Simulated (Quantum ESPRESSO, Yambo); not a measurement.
A series of runs on CdTe (F-43m).

Symmetry: F-43m, No. 216, cubic system. The conventional cell has a = 6.480 Å, b = 6.480 Å, c = 6.480 Å, α = 90.00°, β = 90.00°, γ = 90.00°. Cd has 4 Te at 2.81 Å nearest. Nearest to Te lie 4 Cd at 2.81 Å. Farther neighbours and most contacts between anions are not listed.

```
Cd Te
1.0
     0.00000    3.24000    3.24000
     3.24000    0.00000    3.24000
     3.24000    3.24000    0.00000
Cd Te
1 1
Direct
  0.00000 0.00000 0.00000
  0.25000 0.25000 0.25000
```

The cell and positions come from the Crystallography Open Database and are kept as given unless a step says otherwise. Spin-orbit coupling is left out unless a run names it.

G0W0 on PBE (4×4×4 mesh, Godby-Needs plasmon pole) with the screening cutoff raised and the other setting held. Program: Yambo 5.3.0.

```
                            run  1000 × cutoff^(−3/2) (eV^(−3/2))  G0W0 gap (eV)
93 bands, screening to 306.1 eV                            0.1867          1.538
93 bands, screening to 197.3 eV                            0.3608          1.528
 93 bands, screening to 95.2 eV                             1.077          1.530
 93 bands, screening to 61.2 eV                             2.089          1.498
```

Q: Fit the values against 1000 × cutoff^(−3/2) by a straight line and predict the withheld run, 93 bands, screening to 244.9 eV (1000 × cutoff^(−3/2) = 0.2609). How good is the prediction?

Least squares: the means are x = 0.9282 and y = 1.523 eV; Σ(x − x̄)(y − ȳ) = -0.04253 and Σ(x − x̄)² = 2.24, so the slope is -0.01898.

G0W0: 1.541 −0.01898 x eV, with an r.m.s. residual of 0.006 eV. It predicts 1.536 eV; the run gave 1.533 eV, a miss of −0.003 eV, 7 % of the range of the series. The prediction is good.

With all rows in place the slope between neighbours lies between -0.07596 and +0.002666, so the series is no line and its intercept is not to be trusted.

Bands and cutoff are coupled, so one setting never gives the basis limit.

Limits: not at the basis limit; no spin-orbit coupling; coarse k mesh.

Wall times in the study that this comes from, which may hold more runs than are used here (PBE, CdTe, 2 atoms, cutoff 94 Ry), all on 4 MPI ranks of Arm Neoverse V1, shared host:

| program | run | k-mesh | bands | wall time |
| --- | --- | --- | --- | --- |
| Quantum ESPRESSO's pw.x | SCF | 6×6×6 | – | 18 s |
| Quantum ESPRESSO's pw.x | states at fixed density | 4×4×4 | 305 | 68 s |

Each time is that of one step. Some steps read the files of earlier runs, which need not all be listed here.

[Paths, hosts, dates, memory and timing lines, banners, echoed tables and standing remarks are left out of the program output.]

[Logs are printed without paths, hosts, clocks, repeated set-up lines and the standing remarks that a program may print on its own settings, such as how far it seeks lower states.]

[Runs of the session that timed out or met a known fault of the program may be left out.]

[Hosts, paths, dates, database ids (printed as entryN), source tags and the programs' standing remarks are cut or masked in the printed files.]

[This study's Quantum ESPRESSO runs used version 7.5.]
